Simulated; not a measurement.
# Magnetic state of GdCo2B2 from several starts

A self-consistent run ends on one state, which hangs on the start. Several orders of GdCo2B2 are therefore started and their energies compared.

Calculated with an electronic-structure code; LDA with U = 6 eV on Gd f; plane-wave spin-polarised DFT, collinear, default PAW files, self-consistent single point.

This is a report of a sequence of runs, with most program output left out.

The database entry behind the starting cell has ideal inner coordinates that were not refined, so it need not match the best structure at ambient conditions.

## Step 1: Starting point

It takes space group I4/mmm (No. 139, tetragonal). The conventional cell has a = 3.573 Å, b = 3.573 Å, c = 9.540 Å, α = 90.00°, β = 90.00°, γ = 90.00°. Nearest to Gd lie 8 B at 2.79 Å and 8 Co at 2.98 Å. Nearest to Co lie 4 B at 2.15 Å and 4 Co at 2.53 Å and 4 Gd at 2.98 Å. Nearest to B lie 4 Co at 2.15 Å and 1 B at 2.38 Å and 4 Gd at 2.79 Å. Farther neighbours are not listed.

Structure file:

```cif
data_structure
_symmetry_space_group_name_H-M 'I4/mmm'
_symmetry_Int_Tables_number 139
_cell_length_a 3.5730
_cell_length_b 3.5730
_cell_length_c 9.5400
_cell_angle_alpha 90.000
_cell_angle_beta 90.000
_cell_angle_gamma 90.000
_cell_volume 121.79
loop_
_atom_site_label
_atom_site_type_symbol
_atom_site_symmetry_multiplicity
_atom_site_Wyckoff_symbol
_atom_site_fract_x
_atom_site_fract_y
_atom_site_fract_z
_atom_site_occupancy
Gd1 Gd 2 a 0.00000 0.00000 0.00000 1
Co1 Co 4 d 0.00000 0.50000 0.25000 1
B1 B 4 e 0.00000 0.00000 0.37500 1
```

## Step 2: Order 1, typed as ferro +++

The density is converged from the given moments; the state reached depends on that start.

All moments start parallel, the simplest order.

input.yaml

```yaml
crystal:
  lattice:
    - [-1.7865, 1.7865, 4.77]
    - [1.7865, -1.7865, 4.77]
    - [1.7865, 1.7865, -4.77]
  atoms:
    - { symbol: Gd, position: [0.0, 0.0, 0.0], spin: 7.0 }
    - { symbol: Co, position: [0.75, 0.25, 0.5], spin: 2.0 }
    - { symbol: Co, position: [0.25, 0.75, 0.5], spin: 2.0 }
    - { symbol: B, position: [0.375, 0.375, 0.0] }
    - { symbol: B, position: [0.625, 0.625, 0.0] }
magnetization:
  spin_polarized: true
kpoints:
  mp_grid: { grid: [16, 16, 16] }
hamiltonian:
  xc: lda
  hubbard:
    sites: [{ species: Gd, l: f, u_eff: 6.0 }]
    projectors: ortho-atomic
scf:
  occupations: { method: fermi_dirac, width: 0.1 }
  lower_state_search: "off"
checkpoint:
  write: ground.run
  compress: false
  write_wavefunctions: false
  write_every: 100000
```

The run is started by

```bash
$ dft run input.yaml --threads 4 --pin off --max-ram 8192MiB --backend cpu --events-out ev --progress --plain --runs-dir out
```

The job ended after 40 s (4 threads of Arm Neoverse V2, shared host; peak memory 1.6 GiB; 2.5 min of CPU time).

Site moment by atom:

```csv
atom,site moment (μB)
Gd1,7.02
Co2,-0.05
Co3,-0.05
B4,0.00
B5,0.00
```

The run ends ferromagnetic, with moments up to 7.02 μB; some typed moments fell under 0.15 μB.

## Step 3: Run 2 (ferri ++−)

Now an order with opposed moments, at the same cutoff and smearing.

Edit input.yaml of step 2 so:

```diff
@@ -8,3 +8,3 @@
     - { symbol: Co, position: [0.75, 0.25, 0.5], spin: 2.0 }
-    - { symbol: Co, position: [0.25, 0.75, 0.5], spin: 2.0 }
+    - { symbol: Co, position: [0.25, 0.75, 0.5], spin: -2.0 }
     - { symbol: B, position: [0.375, 0.375, 0.0] }
```

Wall time 71 s (4 threads); peak memory 1.6 GiB.

Site moment by atom:

```csv
atom,site moment (μB)
Gd1,7.02
Co2,-0.05
Co3,-0.05
B4,0.00
B5,0.00
```

The run ends ferromagnetic, with moments up to 7.02 μB; some typed moments fell under 0.15 μB.

## Step 4: Start 3: antiferro q=(1/2,1/2,1/2) +−+−+−

Wavevectors q are in fractions of the reciprocal vectors of the first cell as typed.

This order needs a doubled cell of 10 atoms.

input.yaml, the sections that differ from step 3:

```yaml
crystal:
  lattice:
    - [-3.573, 3.573, 9.54]
    - [0.0, 0.0, 9.54]
    - [0.0, 3.573, 0.0]
  atoms:
    - { symbol: Gd, position: [0.0, 0.0, 0.0], spin: 7.0 }
    - { symbol: Gd, position: [0.5, 0.0, 0.0], spin: -7.0 }
    - { symbol: Co, position: [0.0, 0.25, 0.5], spin: 2.0 }
    - { symbol: Co, position: [0.5, 0.25, 0.5], spin: -2.0 }
    - { symbol: Co, position: [0.5, 0.75, 0.5], spin: 2.0 }
    - { symbol: Co, position: [0.0, 0.75, 0.5], spin: -2.0 }
    - { symbol: B, position: [0.0, 0.375, 0.0] }
    - { symbol: B, position: [0.5, 0.375, 0.0] }
    - { symbol: B, position: [0.0, 0.625, 0.0] }
    - { symbol: B, position: [0.5, 0.625, 0.0] }
kpoints:
  mp_grid: { grid: [8, 16, 16] }
# magnetization, hamiltonian, scf, checkpoint: as in step 3
```

Run time: 99 s. Hardware: 4 threads; peak memory 2.9 GiB; 6.5 min of CPU time.

Site moment by atom:

```csv
atom,site moment (μB)
Gd1,7.00
Gd2,-7.00
Co3,0.00
Co4,0.00
Co5,0.00
Co6,0.00
B7,0.01
B8,-0.01
B9,0.01
B10,-0.01
```

The run ends antiferromagnetic, with moments up to 7.00 μB; some typed moments fell under 0.15 μB, 1.44 meV an atom above the first run in free energy.

## Step 5: Run 4 (antiferro q=(0,0,1/2) +−+−−+)

A self-consistent run from these starting moments shows which magnetic state they lead to.

This order needs a doubled cell of 10 atoms.

This run holds the same structure in another cell (a 10.796 → 5.398 Å, b 9.540 → 5.398 Å, c 3.573 → 10.796 Å, α 90.0 → 141.3°, β 70.7 → 141.3°, γ 27.9 → 55.8°).

input.yaml, the sections that differ from step 4:

```yaml
crystal:
  lattice:
    - [-1.7865, 1.7865, 4.77]
    - [1.7865, -1.7865, 4.77]
    - [3.573, 3.573, -9.54]
  atoms:
    - { symbol: Gd, position: [0.0, 0.0, 0.0], spin: 7.0 }
    - { symbol: Gd, position: [0.0, 0.0, 0.5], spin: -7.0 }
    - { symbol: Co, position: [0.75, 0.25, 0.25], spin: 2.0 }
    - { symbol: Co, position: [0.75, 0.25, 0.75], spin: -2.0 }
    - { symbol: Co, position: [0.25, 0.75, 0.25], spin: -2.0 }
    - { symbol: Co, position: [0.25, 0.75, 0.75], spin: 2.0 }
    - { symbol: B, position: [0.375, 0.375, 0.0] }
    - { symbol: B, position: [0.375, 0.375, 0.5] }
    - { symbol: B, position: [0.625, 0.625, 0.0] }
    - { symbol: B, position: [0.625, 0.625, 0.5] }
kpoints:
  mp_grid: { grid: [16, 16, 8] }
# magnetization, hamiltonian, scf, checkpoint: as in step 4
```

It took 3.1 min on 4 threads; peak memory 6.8 GiB.

The run ends antiferromagnetic, with moments up to 7.00 μB; some typed moments fell under 0.15 μB, 1.69 meV an atom above the first run in free energy.

## Step 6: Start 5: antiferro q=(1/2,1/2,1/2) +−+−−+

This order needs a doubled cell of 10 atoms.

input.yaml, the sections that differ from step 5:

```yaml
crystal:
  lattice:
    - [-3.573, 3.573, 9.54]
    - [0.0, 0.0, 9.54]
    - [0.0, 3.573, 0.0]
  atoms:
    - { symbol: Gd, position: [0.0, 0.0, 0.0], spin: 7.0 }
    - { symbol: Gd, position: [0.5, 0.0, 0.0], spin: -7.0 }
    - { symbol: Co, position: [0.0, 0.25, 0.5], spin: 2.0 }
    - { symbol: Co, position: [0.5, 0.25, 0.5], spin: -2.0 }
    - { symbol: Co, position: [0.5, 0.75, 0.5], spin: -2.0 }
    - { symbol: Co, position: [0.0, 0.75, 0.5], spin: 2.0 }
    - { symbol: B, position: [0.0, 0.375, 0.0] }
    - { symbol: B, position: [0.5, 0.375, 0.0] }
    - { symbol: B, position: [0.0, 0.625, 0.0] }
    - { symbol: B, position: [0.5, 0.625, 0.0] }
kpoints:
  mp_grid: { grid: [8, 16, 16] }
# magnetization, hamiltonian, scf, checkpoint: as in step 5
```

Wall time 99 s (4 threads); peak memory 4.9 GiB; 6.5 min of CPU time.

The run ends antiferromagnetic, with moments up to 7.00 μB; some typed moments fell under 0.15 μB, 1.44 meV an atom above the first run in free energy.

## Step 7: Ranking

Lowest of the starts tried; no proof of the ground state; magnetic atoms are those with over 0.25 μB in the lowest state with moments; «order kept» is no where a typed moment turned over or fell under 0.15 μB. Ranking, by row:

```csv
typed order,final state,order kept,energy over the lowest (meV an atom),energy (meV a magnetic atom),largest moment (μB),net moment (μB a cell),atoms
ferro +++,ferromagnetic,no,0,0,7.023,7.118,5
ferri ++-,ferromagnetic,no,0,0,7.023,7.118,5
"antiferro q=(1/2,1/2,1/2) +-+--+",antiferromagnetic,no,1.44,7.199,7.004,0,10
"antiferro q=(1/2,1/2,1/2) +-+-+-",antiferromagnetic,no,1.44,7.199,7.004,0,10
"antiferro q=(0,0,1/2) +-+--+",antiferromagnetic,no,1.694,8.468,7.002,0,10
```

## Step 8: Outcome

- lowest state found: ferromagnetic (typed ferro +++)
- largest site moment in that state: 7.02 μB
- net moment a cell in that state: 7.12 μB
- next state: antiferromagnetic, 7.20 meV a magnetic atom higher

Of the runs that finished, the ferromagnetic state from the start «ferro +++» lies lowest, with moments up to 7.02 μB, 7.2 meV a magnetic atom below the next, an antiferromagnetic state.

**Limits.** Only free energies at a smearing of 0.1 eV are compared; with states at the Fermi level the differences shift at zero width. Only 3 distinct end states were reached, which is no proof of the ground state: further patterns and wavevectors are not in the ranking. The cell is a database entry; whether it is the phase that this substance takes at low temperature was not checked, so the results belong to this structure alone. The program's own search for lower states was off in the run that this rests on. The 4f shell is half filled, so it carries no orbital moment to first order.

[Logs and program files are shortened in this print: banners, set-up blocks, solver, clock and traceback lines can be left out without a mark of their own.]

[Logs are printed without paths, hosts, clocks, repeated set-up lines and the standing remarks that a program may print on its own settings, such as how far it seeks lower states.]

[Hosts, paths, dates, database ids (printed as entryN), source tags and the programs' standing remarks are cut or masked in the printed files.]

[Where a cell is said to come from a database of computed structures, the database is the Materials Project.]
